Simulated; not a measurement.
# H_N (+1) in a 120-atom cell of Be3N2 (P6_3/mmc), part 2 of 2

Aim: the structure, spin and electronic states of H_N in Be3N2 (P6_3/mmc) with charge +1. The model is a cell of 120 host atoms with 1 N taken out and 1 H put in.

Plane-wave PAW DFT, PBEsol; relaxation and single points of a defect supercell at fixed charge in a uniform background.

So far: Starting point; Relaxing the atoms, PBEsol.

## Step 2: Relaxing the atoms, PBEsol (continued)

Level of this step: plane-wave PAW DFT, PBEsol; relaxation of all atoms of a defect supercell at fixed charge in a uniform background.

The steps of the relaxation:

```
step  energy less that of the first step (eV)  largest force component (eV/Å)
   1                                   0.0000                          2.9506
   2                                  -2.4939                          1.5195
   3                                  -3.4715                          0.5988
   4                                  -3.6409                          0.6380
   5                                  -3.7531                          0.1502
   6                                  -3.7732                          0.0585
   7                                  -3.7758                          0.0286
   8                                  -3.7765                          0.0267
   9                                  -3.7774                          0.0306
  10                                  -3.7781                          0.0122
  11                                  -3.7781                          0.0122
```

The atoms that moved most (Å, from the sites as typed, ahead of the random displacement, the mean shift of all atoms taken out):

```
 atom      dx      dy      dz  length
 H112   0.000  -0.583  -0.189   0.613
Be101   0.000   0.197   0.012   0.197
  Be6   0.000  -0.192  -0.031   0.195
 Be94  -0.095   0.166   0.037   0.194
 Be95   0.095   0.166   0.037   0.194
 Be70   0.078  -0.136  -0.020   0.158
 Be42  -0.078  -0.135  -0.020   0.157
Be107   0.002   0.031   0.090   0.095
```

The largest force component ends at 0.0122 eV/Å, within the tolerance of 0.02 eV/Å. The energy fell by 3.78 eV, counted from the randomly displaced start.

Neighbours of H112 at the end:

```
 atom  distance (Å)
  Be6         1.548
 Be42         1.651
 Be70         1.652
Be103         2.338
 Be94         2.391
 Be95         2.392
  N23         2.412
  N24         2.413
```

## Step 3: Levels and charges at this geometry

The relaxed structure is kept and the sampling changed to a 2×2×2 shifted mesh. This run also reports how far each state near the gap is spread, and the spin density at the nuclei.

The sampling is now a 2×2×2 shifted mesh.

qp1_M1.point/input.yaml reads:

```yaml
crystal:
  checkpoint: "../qp1_M1.relax.run"
  host: checkpoint
total_charge: 1
basis:
  ecutwfc: 420
  xc_grid: 2
hamiltonian:
  xc: pbesol
kpoints:
  mp_grid: { grid: [2, 2, 2], shift: [0.5, 0.5, 0.5] }
magnetization:
  spin_polarized: true
  initial_magnetization: 1
  spin_locking: { lock_magnetization: hard }
scf:
  occupations: { method: fermi_dirac, width: 0.01 }
  max_iter: 100
output:
  forces: true
  eigenvalues: true
  charged_corrections:
    epsilon: [4.54, 4.54, 5.47]
    static_epsilon: [11.71, 11.71, 32.82]
    defect_position: [0.5, 0.5, 0.5]
  eigenstates: { localisation: true }
  populations: true
  efg: {}
checkpoint:
  read: "../qp1_M1.relax.run"
  write: "../qp1_M1.point.run"
  compress: false
  write_wavefunctions: false
  write_every: 100000
```

Run with:

```console
> dft run input.yaml --threads 4 --pin off --max-ram 7536MiB --backend cpu --events-out ev --progress --plain --runs-dir out
```

Numbers of over 12 decimals in the logs are rounded to 6 here.

The program printed:

```text
[...]
crystal.checkpoint: the structure is that of <dir>, a `relax` run, at its step 11: its result, under pbesol at a charge of 1 e; 120 atoms read, 0 with a starting moment; crystal.structure_sha256 for this input is
[...]
Crystal: 120 atoms, lattice volume = 812.349 Å³
Basis set: ecut = 420 eV, 15933 PW (Γ), exchange–correlation on 144×144×144 points (8 copies of the dense FFT grid, shifted against one another)
Bands: 310, of which v1, the nominal top of the filled ones, is band 190 counted from 1 (189 counted from 0)
Symmetry: 1 space group operations
[...]
k-points: 4 of 8 (time reversal used)
[...]
Starting moments: Σ|m| = 1 μB on 120 of 120 sites; this step starts from the density that it was given
[...]
SCF iter   7: F=-24448.122918 eV  HF=-24448.122918 eV  |F-HF|=7.28e-12  |Δ(HF+E_count)|=  2.58e-10  Δρ=1.40e-7 (↑1.40e-7 ↓1.35e-7)  dr2=2.75e-10  dr2_m=7.55e-11  M=1.000 μB ∫|m|=1.046 μB  ethr=2.19e-12  ⟨swp⟩=2.0  Hψ=4028  notcnv=0
SCF 1 converged in 7 iterations: F = -24448.122918 eV  dr2 = 2.75e-10
[...]
SCF converged after 7 iterations
Stability checked in part: among states of this total moment the steps that led to this state did not find it unstable. No probe was made; neither looks for a lower state of another moment (fixed_total_moment; see scf.lower_state_search)
Magnetization: 1.0000 μB (190.0000 up, 189.0000 down)
Absolute magnetization: 1.0477 μB (∫|ρ↑−ρ↓|, with the PAW one-centre terms)
[...]
Per-site moments (μB) at R_I (Å): [(1.1329713924179126e-5, 0.686642), (2.0073006350761418e-5, 0.686884), (1.1326248040746782e-5, 0.686649), [... 117 left out ...]
Free energy (F): -24448.122918 eV
[...]
Internal energy: -24448.122918 eV  (E = F + TS)
E sigma→0 (E₀):  -24448.122918 eV
Fermi energy:    10.432656 (↑ 10.768034, ↓ 9.237329) eV
[...]
--- Forces (eV/Å), atoms counted from 1 ---
  atom   1  Be     0.00041876    -0.00394395    -0.00128063
  atom   2  Be     0.00018929    -0.00341473    -0.00086418
  [... 3 atoms left out ...]
  atom   6  Be    -0.00135382     0.02582312    -0.01610428
  [... 35 atoms left out ...]
  atom  42  Be     0.01698828     0.00803994    -0.00266861
  [... 11 atoms left out ...]
  atom  54  N     -0.00329904    -0.00631276     0.00393847
  [... 15 atoms left out ...]
  atom  70  Be    -0.01741976     0.00987071    -0.00574994
  [... 23 atoms left out ...]
  atom  94  Be     0.02155540     0.00501788     0.00255043
  atom  95  Be    -0.02092992     0.00706591     0.00101749
  [... 5 atoms left out ...]
  atom 101  Be     0.00047776    -0.02034051     0.01846494
  [... 1 atom left out ...]
  atom 103  Be     0.00074439     0.00220902     0.00976622
  [... 2 atoms left out ...]
  atom 106  Be    -0.00124493    -0.00121960    -0.01328944
  [... 5 atoms left out ...]
  atom 112  H      0.00178785    -0.03113776    -0.01279997
  [... 8 atoms left out ...]
  max |Σ_I F_I| component: 2.19e-5 eV/Å
--- PAW observables at the nuclei: V_zz in 10²¹ V/m², potentials from the cell's mean, atoms counted from 1 ---
  [... 10 lines on atoms farther from the defect left out ...]
  atom   6  Be V_zz =    +0.442769   η = 0.7029   by run symmetry: allowed
            electrostatic potential = -243.767157 V   contact ρ = 235.763906 e/Å³   contact ρ_s (e/Å³): all electrons +0.071008, valence +0.078706
  [... 70 lines on atoms farther from the defect left out ...]
  atom  42  Be V_zz =    +0.624848   η = 0.5948   by run symmetry: allowed
[...]
atom  54  N  V_zz =    -1.808947   η = 0.2734   by run symmetry: allowed
[...]
atom  70  Be V_zz =    +0.625632   η = 0.5937   by run symmetry: allowed
[...]
atom  94  Be V_zz =    +0.542330   η = 0.7509   by run symmetry: allowed
[...]
atom  95  Be V_zz =    +0.541833   η = 0.7519   by run symmetry: allowed
[...]
atom 101  Be V_zz =    +0.374809   η = 0.8431   by run symmetry: allowed
[...]
atom 103  Be V_zz =    +1.311542   η = 0.0407   by run symmetry: allowed
[...]
atom 106  Be V_zz =    +1.265236   η = 0.0017   by run symmetry: allowed
[...]
atom 112  H  V_zz =    -0.570880   η = 0.3964   by run symmetry: allowed
[...]
F Makov-Payne    = n/a  (the rows are of the electrons' constant alone; dft place-levels tells what screens the charge)
[...]
--- Band table (eV; the first three rows and the last of 8) ---
[...]
[... further k-points left out ...]
--- Löwdin populations: 120 sites ---
  site symbol       q [e]    m [muB]
     0     Be      0.5198     0.0000
     1     Be      0.5193     0.0001
  [... 3 atoms left out ...]
     5     Be      0.5294     0.0081
  [... 35 atoms left out ...]
    41     Be      0.5237     0.0015
  [... 11 atoms left out ...]
    53      N      6.7610     0.0038
  [... 15 atoms left out ...]
    69     Be      0.5237     0.0015
  [... 23 atoms left out ...]
    93     Be      0.5959     0.0816
    94     Be      0.5960     0.0816
  [... 5 atoms left out ...]
   100     Be      0.6146     0.1042
  [... 1 atom left out ...]
   102     Be      0.5239     0.0004
  [... 2 atoms left out ...]
   105     Be      0.5353     0.0082
  [... 5 atoms left out ...]
   111      H      1.5843     0.0206
  [... 8 atoms left out ...]
  spilling = 0.050193 (of n_electrons = 379.000000)
```

Run time: 3.8 min. Hardware: 4 threads of Arm Neoverse V2, shared host; peak memory 5.2 GiB.

Under PBEsol at a 2×2×2 shifted mesh the largest force component on this structure is 0.03 eV/Å.

From eigenstates.tsv, first k-point; energies on the run's zero. The participation number counts the atoms that a state is spread over, of 120; bands count from 0.

```
spin  band  energy (eV)  occupation  participation  largest share on  share
down   183        7.096        1.00           61.3               N49   0.03
down   184        7.163        1.00           48.6               N57   0.04
down   185        7.232        1.00           63.2               N55   0.04
down   186        7.254        1.00           57.1              N120   0.04
down   187        7.266        1.00           56.2               N59   0.03
down   188        7.532        1.00           60.7              N120   0.03
down   189       10.796        0.00           14.1             Be101   0.15
down   190       11.877        0.00           19.8              H112   0.12
down   191       11.969        0.00           25.2              H112   0.11
down   192       12.222        0.00          106.4              Be13   0.02
down   193       12.236        0.00           84.7              Be15   0.02
  up   184        7.157        1.00           48.7               N57   0.04
  up   185        7.219        1.00           63.5               N55   0.03
  up   186        7.247        1.00           58.5              N120   0.04
  up   187        7.262        1.00           55.9               N59   0.03
  up   188        7.527        1.00           60.4              N120   0.03
  up   189        9.997        1.00           12.3             Be101   0.16
  up   190       11.668        0.00           17.4              H112   0.13
  up   191       11.778        0.00           23.1              H112   0.12
  up   192       12.199        0.00          107.9              Be11   0.02
  up   193       12.226        0.00           84.0              Be15   0.02
  up   194       12.393        0.00           82.2              Be44   0.03
```

Under PBEsol at the first k-point of a 2×2×2 shifted mesh, the highest filled state is spin up, spread over 12 of 120 atoms, and the lowest empty one, 0.80 eV above it, is spin down, spread over 14 of 120 atoms.

Valence electrons by atom (Löwdin), nearest atoms first, with the excess over far atoms of the same element, which can also hold differences between inequivalent host sites (the log counts sites from 0):

```
 atom  distance from the centre (Å)  electrons  excess
 H112                          0.61      1.584       -
 Be42                          1.94      0.524   0.005
 Be70                          1.94      0.524   0.005
  Be6                          1.97      0.529   0.010
 Be94                          1.97      0.596   0.077
 Be95                          1.97      0.596   0.077
Be101                          1.98      0.615   0.096
Be106                          2.39      0.535   0.016
```

The largest moments in the atoms' spheres: H112 0.05, Be101 0.05, Be95 0.03, Be94 0.03, N114 0.02, N113 0.02 μB.

Contact couplings A = (2/3) μ0 ge μB gN μN ρs / (2S h), for each element's most abundant magnetic isotope:

```
 atom  isotope  distance from the centre (Å)  contact spin density (e/Å³)  A (MHz)
 H112       1H                          0.61                        0.171    112.9
Be101      9Be                          1.98                        0.159    -14.8
 Be95      9Be                          1.97                        0.107    -10.0
 Be94      9Be                          1.97                        0.107    -10.0
  N23      14N                          2.89                        0.175      8.4
  N24      14N                          2.89                        0.174      8.3
 N114      14N                          2.89                        0.169      8.1
 N113      14N                          2.89                        0.169      8.1
  Be6      9Be                          1.97                       0.0710     -6.6
  N84      14N                          5.65                        0.132      6.3
```

From the caveats of place-levels on the PBEsol run of this state at a 2×2×2 shifted mesh, each cut to its opening words:

- charge +1 (1 μB): it parts from the run at its places by a charge that spreads by about 1.5 Å along one vector (1.5 Å or more is wide), by its potential at epsilon [4.54, 4.54, [...]

## Step 4: Summary of results

- charge: +1
- total moment: 1.00 μB, locked in the input
- energy gained in the first finished relaxation of this state as set up: 3.78 eV, from the randomly displaced start
- largest displacement from the ideal sites: 0.61 Å
- neighbours of H112: Be 1.55, Be 1.65, Be 1.65, Be 2.34, Be 2.39, Be 2.39, N 2.41, N 2.41 Å
- move of H112 off its site: 0.61 Å
- highest filled state at the first k-point: spin up, spread over 12 of 120 atoms
- lowest empty state at the first k-point: 0.80 eV above it, spin down, spread over 14 of 120 atoms
- largest contact hyperfine coupling: 113 MHz (1H, H112)

In words: At charge +1 the cell relaxes by 3.78 eV from its start (a figure that depends in part on that start) in its first finished relaxation; after the last one (PBEsol) atoms stand up to 0.61 Å from the ideal sites; at the first k-point the highest filled state is spread over 12 of 120 atoms and the lowest empty one lies 0.80 eV above it. place-levels (PBEsol) holds charge +1 at 1 μB, and puts (+2/+1) at 2.56 eV (no change of the lowest state) and (+1/0) at 2.15 eV (no change of the lowest state) above the valence top, with a gap of 3.25 eV. The energy fell by 3.778 eV from the randomly displaced start; against the sites as typed, H112 ends farthest off, by 0.61 Å, once the mean shift is taken out. H112 ends 0.61 Å from where it was put, so the defect's name tells the start alone. Against a neutral run at the same places, place-levels reads the difference in charge as wide (1.52 Å where it is widest against the cell, wide from 1.47 Å); the carrier so read can be that of either run. Keep in mind: PBEsol makes the gap too small and tends to spread out bound carriers.

[Logs are printed without paths, hosts, clocks, repeated set-up lines and the standing remarks that a program may print on its own settings, such as how far it seeks lower states.]

[Hosts, paths, dates, database ids (printed as entryN), source tags and the programs' standing remarks are cut or masked in the printed files.]

[A defect's name tells the site on which it was built; relaxed atoms can leave that site.]

[For some hosts the program warned that the k-mesh of the response run may be too coarse for force constants and the static dielectric constant; such warnings are not shown here.]
